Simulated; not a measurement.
**From PBE to G0W0: MgF2 (Sellaite)**

Wanted: the gap of MgF2 (Sellaite) with a many-body correction, and the time that it takes.

Calculated with an electronic-structure code; PBE, then G0W0 on it, plane waves, PAW.

### Step 1. Starting point

Symmetry: P4_2/mnm, No. 136, tetragonal system. The conventional cell has a = 4.625 Å, b = 4.625 Å, c = 3.052 Å, α = 90.00°, β = 90.00°, γ = 90.00°. Mg has 6 F at 1.98 to 2.00 Å nearest. Nearest to F lie 3 Mg at 1.98 to 2.00 Å. Farther neighbours and most contacts between anions are not listed.

The cell and positions come from the Crystallography Open Database and are kept as given unless a step says otherwise.

### Step 2. The PBE band structure

Levels along a band path and on the mesh show where this functional puts the band edges.

This step: DFT, PBE, plane waves, PAW; PAW set soft_1.

input.yaml reads:

```yaml
crystal:
  lattice:
    - [4.625, 0.0, 0.0]
    - [0.0, 4.625, 0.0]
    - [0.0, 0.0, 3.052]
  atoms:
    - { symbol: Mg, position: [0.0, 0.0, 0.0] }
    - { symbol: Mg, position: [0.5, 0.5, 0.5] }
    - { symbol: F, position: [0.303, 0.303, 0.0] }
    - { symbol: F, position: [0.197, 0.803, 0.5] }
    - { symbol: F, position: [0.697, 0.697, 0.0] }
    - { symbol: F, position: [0.803, 0.197, 0.5] }
kpoints:
  mp_grid: { grid: [6, 6, 8] }
  band_path:
    path:
      - [[0.0, 0.0, 0.0], [0.0, 0.5, 0.0], [0.5, 0.5, 0.0], [0.0, 0.0, 0.0], [0.0, 0.0, 0.5], [0.0, 0.5, 0.5], [0.5, 0.5, 0.5], [0.0, 0.0, 0.5]]
      - [[0.0, 0.5, 0.0], [0.0, 0.5, 0.5]]
      - [[0.5, 0.5, 0.0], [0.5, 0.5, 0.5]]
    npoints: 10
hamiltonian:
  xc: pbe
  pseudopotentials: { kind: paw, paw: { folder: soft_1 } }
scf:
  occupations: { method: fermi_dirac, width: 0.02 }
  n_extra_bands: 6
output:
  eigenvalues: true
  write_density: true
  write_potential: true
  elf: true
  volumetric_format: npy
```

Launch:

```sh
$ dft run input.yaml --threads 4 --pin off --max-ram 138240MiB --backend cuda --events-out ev --progress --plain --runs-dir out --devices 1 --max-vram 26GiB
```

Numbers of over 12 decimals in the logs are rounded to 6 here.

The log of the run:

```text
scf.n_extra_bands = 6 over 24 filled bands (N_el = 48.0): the run solves 30 bands
GPUs: using 1 of 1 available (devices: 1).
Engine: dft, x86_64-unknown-linux-gnu
Pseudopotentials: kind: paw
Pseudopotential: Mg, paw, valence charge 10, recommended cutoff 420 eV (normal), soft_1/Mg.paw
Pseudopotential: F, paw, valence charge 7, recommended cutoff 420 eV (normal), soft_1/F.paw
Functional definition: PBE
  parameter kappa = 0.804
  parameter beta = 0.066725
  exchange = pbe_x(kappa = kappa, mu = beta*pi^2/3)
  correlation = pbe_c(beta = beta)
device memory: the entry about to start is reckoned to put 2.0 GiB on a device that reports 72.9 GiB free (of which the cap on the GPU budget leaves the run 26.0 GiB)
GPU FFT provider: cuFFT
GPU libraries: cuBLAS 13.8.2, cuFFT 12.4.0, cuSOLVER 12.3.4
Crystal: 6 atoms, lattice volume = 65.284 Å³
Basis set: ecut = 420 eV, 1259 PW (Γ)
Bands: 30, of which v1, the nominal top of the filled ones, is band 24 counted from 1 (23 counted from 0)
Symmetry: 16 space group operations
Space group: P42/mnm (ITA 136), of the structure as read, at distance tolerance 4.0e-5 Å
k-points: 50 of 288
Non-local potential: Mg, projectors of the file, l = 0: 3, l = 1: 2, l = 2: 1
Non-local potential: F, projectors of the file, l = 0: 2, l = 1: 2, l = 2: 1
PAW form: soft (Blöchl's): semilocal exchange-correlation on the pseudo side does not see the compensation charge
PAW one-centre angular grid: Mg, 110 points (default); XC on 64 Gauss nodes
PAW one-centre angular grid: F, 110 points (default); XC on 64 Gauss nodes
Initial density: superposition of atomic densities (chi_scale 0.1, normalization cell, long waves kept (reshape's long-wave potential 0.01 eV rms))
Initial wavefunctions: pseudopotential atomic-orbital guess
GPU buffer pool allocated for 24576 grid points (all kernels)
GPU transforms: local potential and band sums: pruned to the plane-wave sphere, on 32×32×24
Functional: x = pbe(κ = 0.804, μ = 0.219515), c = pbe(β = 0.066725)
SCF iter   1: F=—  HF=-7092.752005 eV  |F-HF|=—  |Δ(HF+E_count)|=         —  Δρ=1.09e-1  dr2=5.28e0  ethr=3.10e-3  ⟨swp⟩=6.4  Hψ=6897  notcnv=0
preconditioner: auto → Resta (q_TF=auto, 2.592 Å⁻¹)  ε∞=2.9  [insulator: Δε(μ)=5.729 eV  Ē_g=18.767 eV  σ=0.020 eV  W_gap=1.00  n_scr=18 (ndim 8)  ℏωp=26.0 eV  f_vac=0.001  D(μ)=0.00/eV (n_scr^D=0)  ε∞_Penn≈2.9]
SCF iter   2: F=—  HF=-7091.323972 eV  |F-HF|=—  |Δ(HF+E_count)|=    1.43e0  Δρ=4.81e-2  dr2=1.30e0  ethr=3.10e-3  ⟨swp⟩=3.0  Hψ=3358  notcnv=0  defer=100
SCF iter   3: F=—  HF=-7091.109753 eV  |F-HF|=—  |Δ(HF+E_count)|=   2.14e-1  Δρ=1.83e-2  dr2=2.00e-1  ethr=2.72e-3  ⟨swp⟩=2.8  Hψ=2759  notcnv=0  defer=100
SCF iter   4: F=—  HF=-7091.068454 eV  |F-HF|=—  |Δ(HF+E_count)|=   4.13e-2  Δρ=4.04e-3  dr2=1.26e-2  ethr=4.17e-4  ⟨swp⟩=2.9  Hψ=2299  notcnv=0  defer=100
SCF iter   5: F=—  HF=-7091.069735 eV  |F-HF|=—  |Δ(HF+E_count)|=   1.28e-3  Δρ=1.32e-3  dr2=7.36e-4  ethr=2.62e-5  ⟨swp⟩=2.3  Hψ=2944  notcnv=0  defer=100
SCF iter   6: F=—  HF=-7091.070686 eV  |F-HF|=—  |Δ(HF+E_count)|=   9.51e-4  Δρ=1.50e-4  dr2=9.62e-6  ethr=1.53e-6  ⟨swp⟩=2.0  Hψ=2294  notcnv=0  defer=100
SCF iter   7: F=—  HF=-7091.070996 eV  |F-HF|=—  |Δ(HF+E_count)|=   3.10e-4  Δρ=2.41e-5  dr2=2.79e-7  ethr=2.00e-8  ⟨swp⟩=2.2  Hψ=2310  notcnv=0  defer=100
SCF iter   8: F=-7091.070996 eV  HF=-7091.070996 eV  |F-HF|=1.60e-8  |Δ(HF+E_count)|=   4.23e-7  Δρ=3.64e-6  dr2=8.04e-9  ethr=2.08e-10  ⟨swp⟩=9.0  Hψ=5761  notcnv=0
SCF 1 converged in 8 iterations: F = -7091.070996 eV  dr2 = 8.04e-9
  greatest PAW one-centre occupation: 1.000 electrons in one spin orbital (limit 2), on the Mg atom at site 1 (counted from 0), in its partial waves of l = 0
device memory: the entry about to start is reckoned to put 2.4 GiB on a device that reports 72.9 GiB free (of which the cap on the GPU budget leaves the run 26.0 GiB)
NSCF: frozen V_eff on 93 k-points, pencils in batches of 32, up to order 132
SCF converged after 8 iterations
Free energy (F): -7091.070996 eV
Harris-Foulkes:  -7091.070996 eV  (|F-HF|=1.60e-8)
Internal energy: -7091.070996 eV  (E = F + TS)
E sigma→0 (E₀):  -7091.070996 eV
Fermi energy:    5.964593 eV
--- Per-component energies (eV) ---
  E_band       = -820.027412
  E_kinetic    = 940.757355
  E_local      = -5514.175916  (includes V_loc(G=0)·N_el)
  E_nonlocal   = 738.575647
  E_hartree    = 1931.566008
  E_xc         = -364.939985
  E_vxc        = -468.463477  (∫ρ·V_xc dr)
  E_paw        = -1423.291687  (= ΣΔE_a)
  E_vpaw       = -379.857331  (= ΣTr[D̂ρ^β])
  E_aug_tail   = 0.002405  (compensation charges beyond the density's cutoff)
  E_ewald      = -3399.564823
  E_smearing   = -0.000000  (= −TS)
  E_closure    = -0.000000  (closes the sum)
  Σ components = -7091.070996   (vs F -7091.070996, Δ=0.00e0)
--- Band table (eV; the first three rows and the last of 50) ---
  k-point 0: bands = [... 20 lower, 1.6725, 2.0757, 2.0757, 2.3953, 9.5302, 14.6875, 14.6875, 16.1661, ... 2 higher]
  k-point 1: bands = [... 20 lower, 1.3819, 2.0240, 2.0240, 2.3198, 9.9952, 15.0387, 15.0387, 16.3680, ... 2 higher]
  k-point 2: bands = [... 20 lower, 0.7974, 1.8773, 1.8773, 2.0923, 11.1654, 15.9210, 15.9210, 16.4704, ... 2 higher]
  k-point 49: bands = [... 20 lower, 1.7878, 1.7878, 1.9175, 1.9175, 15.7376, 15.7376, 15.7485, 15.7485, ... 2 higher]
```

Wall time 11 s (1 × NVIDIA H100 80GB HBM3 (shared by 3 runs) with 4 threads of AMD EPYC 7R13 (Zen 3), shared host); peak memory 0.92 GiB; 4.1 s of CPU time.

Reading the cycles: dr2 is the Hartree energy of the density residual (eV), the measure of convergence; HF is the Harris–Foulkes estimate of the energy, which meets the free energy F at convergence.

Numbers from this step:

| Property | Result |
| --- | --- |
| filled bands | 24 |
| gap | 7.135 eV |
| valence top at | Γ |
| conduction bottom at | Γ |
| least direct gap | 7.135 eV |

Over mesh and path the gap is 7.135 eV, direct, at k = Γ.

Electronic bands along the path, in eV, zero at the top of the highest nominally filled band:

| point | band 21 | band 22 | band 23 | band 24 | band 25 | band 26 | band 27 | band 28 |
| --- | --- | --- | --- | --- | --- | --- | --- | --- |
| Γ | -0.72 | -0.32 | -0.32 | 0.00 | 7.13 | 12.29 | 12.29 | 13.77 |
| halfway | -0.82 | -0.80 | -0.36 | -0.15 | 7.88 | 11.31 | 12.68 | 13.92 |
| X | -0.97 | -0.97 | -0.38 | -0.38 | 9.54 | 9.54 | 13.54 | 13.54 |
| halfway | -1.06 | -1.06 | -0.51 | -0.51 | 10.04 | 10.04 | 12.74 | 12.74 |
| M | -0.94 | -0.94 | -0.77 | -0.77 | 11.25 | 11.25 | 11.33 | 11.33 |
| halfway | -1.06 | -0.88 | -0.49 | -0.27 | 8.52 | 11.68 | 11.75 | 13.76 |
| Γ | -0.72 | -0.32 | -0.32 | 0.00 | 7.13 | 12.29 | 12.29 | 13.77 |
| halfway | -1.60 | -0.52 | -0.52 | -0.30 | 8.77 | 13.53 | 13.53 | 14.08 |
| Z | -1.15 | -1.15 | -0.85 | -0.85 | 11.87 | 11.87 | 14.99 | 14.99 |
| halfway | -0.94 | -0.94 | -0.76 | -0.76 | 12.16 | 12.16 | 14.50 | 14.50 |
| R | -0.73 | -0.73 | -0.66 | -0.66 | 12.78 | 12.78 | 13.49 | 13.49 |
| halfway | -0.71 | -0.71 | -0.57 | -0.57 | 12.93 | 12.93 | 13.51 | 13.51 |
| A | -0.61 | -0.61 | -0.48 | -0.48 | 13.34 | 13.34 | 13.35 | 13.35 |
| halfway | -0.87 | -0.76 | -0.70 | -0.69 | 12.35 | 12.44 | 14.26 | 14.53 |
| Z | -1.15 | -1.15 | -0.85 | -0.85 | 11.87 | 11.87 | 14.99 | 14.99 |
| jump to X | -0.97 | -0.97 | -0.38 | -0.38 | 9.54 | 9.54 | 13.54 | 13.54 |
| halfway | -0.91 | -0.91 | -0.47 | -0.47 | 10.71 | 10.71 | 14.61 | 14.61 |
| R | -0.73 | -0.73 | -0.66 | -0.66 | 12.78 | 12.78 | 13.49 | 13.49 |
| jump to M | -0.94 | -0.94 | -0.77 | -0.77 | 11.25 | 11.25 | 11.33 | 11.33 |
| halfway | -0.69 | -0.69 | -0.62 | -0.62 | 12.14 | 12.14 | 12.21 | 12.21 |
| A | -0.61 | -0.61 | -0.48 | -0.48 | 13.34 | 13.34 | 13.35 | 13.35 |

ELF in the ab plane at fractional z = 0.000, with atoms of Mg and F within 0.2 Å of it. It is the smooth field of the valence electrons, not physical close to the nuclei.

Values, 14 rows by 14 columns, each cell a mean:
```
0.23 0.31 0.13 0.01 0.02 0.01 0.01 0.06 0.20 0.31 0.26 0.08 0.20 0.29
0.26 0.17 0.03 0.02 0.02 0.01 0.04 0.30 0.57 0.69 0.70 0.43 0.13 0.20
0.04 0.02 0.02 0.02 0.02 0.02 0.12 0.55 0.77 0.79 0.79 0.77 0.43 0.08
0.02 0.02 0.02 0.02 0.01 0.03 0.20 0.67 0.79 0.64 0.61 0.79 0.70 0.26
0.03 0.01 0.01 0.01 0.02 0.03 0.17 0.63 0.77 0.66 0.64 0.79 0.69 0.31
0.02 0.01 0.03 0.07 0.10 0.07 0.07 0.40 0.71 0.77 0.79 0.77 0.57 0.20
0.01 0.06 0.22 0.41 0.48 0.35 0.12 0.11 0.40 0.63 0.67 0.55 0.30 0.06
0.04 0.28 0.60 0.76 0.78 0.74 0.51 0.12 0.07 0.17 0.20 0.12 0.04 0.01
0.08 0.45 0.75 0.78 0.69 0.75 0.74 0.35 0.07 0.03 0.03 0.02 0.01 0.01
0.09 0.50 0.78 0.72 0.52 0.69 0.78 0.48 0.10 0.02 0.01 0.02 0.02 0.02
0.04 0.32 0.73 0.79 0.72 0.78 0.76 0.41 0.07 0.01 0.02 0.02 0.02 0.01
0.15 0.11 0.36 0.73 0.78 0.75 0.60 0.22 0.03 0.01 0.02 0.02 0.03 0.13
0.29 0.25 0.11 0.32 0.50 0.45 0.28 0.06 0.01 0.01 0.02 0.02 0.17 0.31
0.13 0.29 0.15 0.04 0.09 0.08 0.04 0.01 0.02 0.03 0.02 0.04 0.26 0.23
```
Columns run along a (4.6 Å), rows up along b (4.6 Å). Atoms in or near the plane, at fractional coordinates: Mg at (0.00, 0.00), F at (0.30, 0.30), F at (0.70, 0.70).

Valence density in the ab plane at fractional z = 0.000, with atoms of Mg and F within 0.2 Å of it. It is the smooth field of the valence electrons, not physical close to the nuclei.

Ten steps, logarithmic in the rise over the least value, from '_' (0 e/Å³) to '@' (25 e/Å³), each cell a mean:
```
@@**::________________..==%%
++--____________..::::::::==
______________..--++++==::..
______________::++%%%%++::__
______________::++##%%++::__
______________..--++++--..__
______......__....::::..____
____..--==--::______________
__..--**##**--..____________
__..==##%%##==..____________
__..--**##**--..____________
::..::--==--..____________::
##++........____________--**
@@##::__________________++@@
```
Columns run along a (4.6 Å), rows up along b (4.6 Å). Atoms in or near the plane, at fractional coordinates: Mg at (0.00, 0.00), F at (0.30, 0.30), F at (0.70, 0.70).

[end of part 1 of 2]

[Paths, hosts, dates, memory and timing lines, banners, echoed tables and standing remarks are left out of the program output.]

[Logs are printed without paths, hosts, clocks, repeated set-up lines and the standing remarks that a program may print on its own settings, such as how far it seeks lower states.]

[Runs of the session that timed out or met a known fault of the program may be left out.]

[Cells called generated may have been cut or substituted from an entry of the Crystallography Open Database or the Materials Project.]

[Hosts, paths, dates, database ids (printed as entryN), source tags and the programs' standing remarks are cut or masked in the printed files.]

[Where an RPA ε∞ is given, it is that of the G0W0 mesh and is not shown converged in it. Names of k-points follow the symmetry that the program found, which can be lower than the space group named. Band edges on a path are those of the sampled points; other points can move an edge, and change direct to indirect where valleys lie close.]

[Hybrid gaps are those of their k-mesh and are not shown converged in it.]
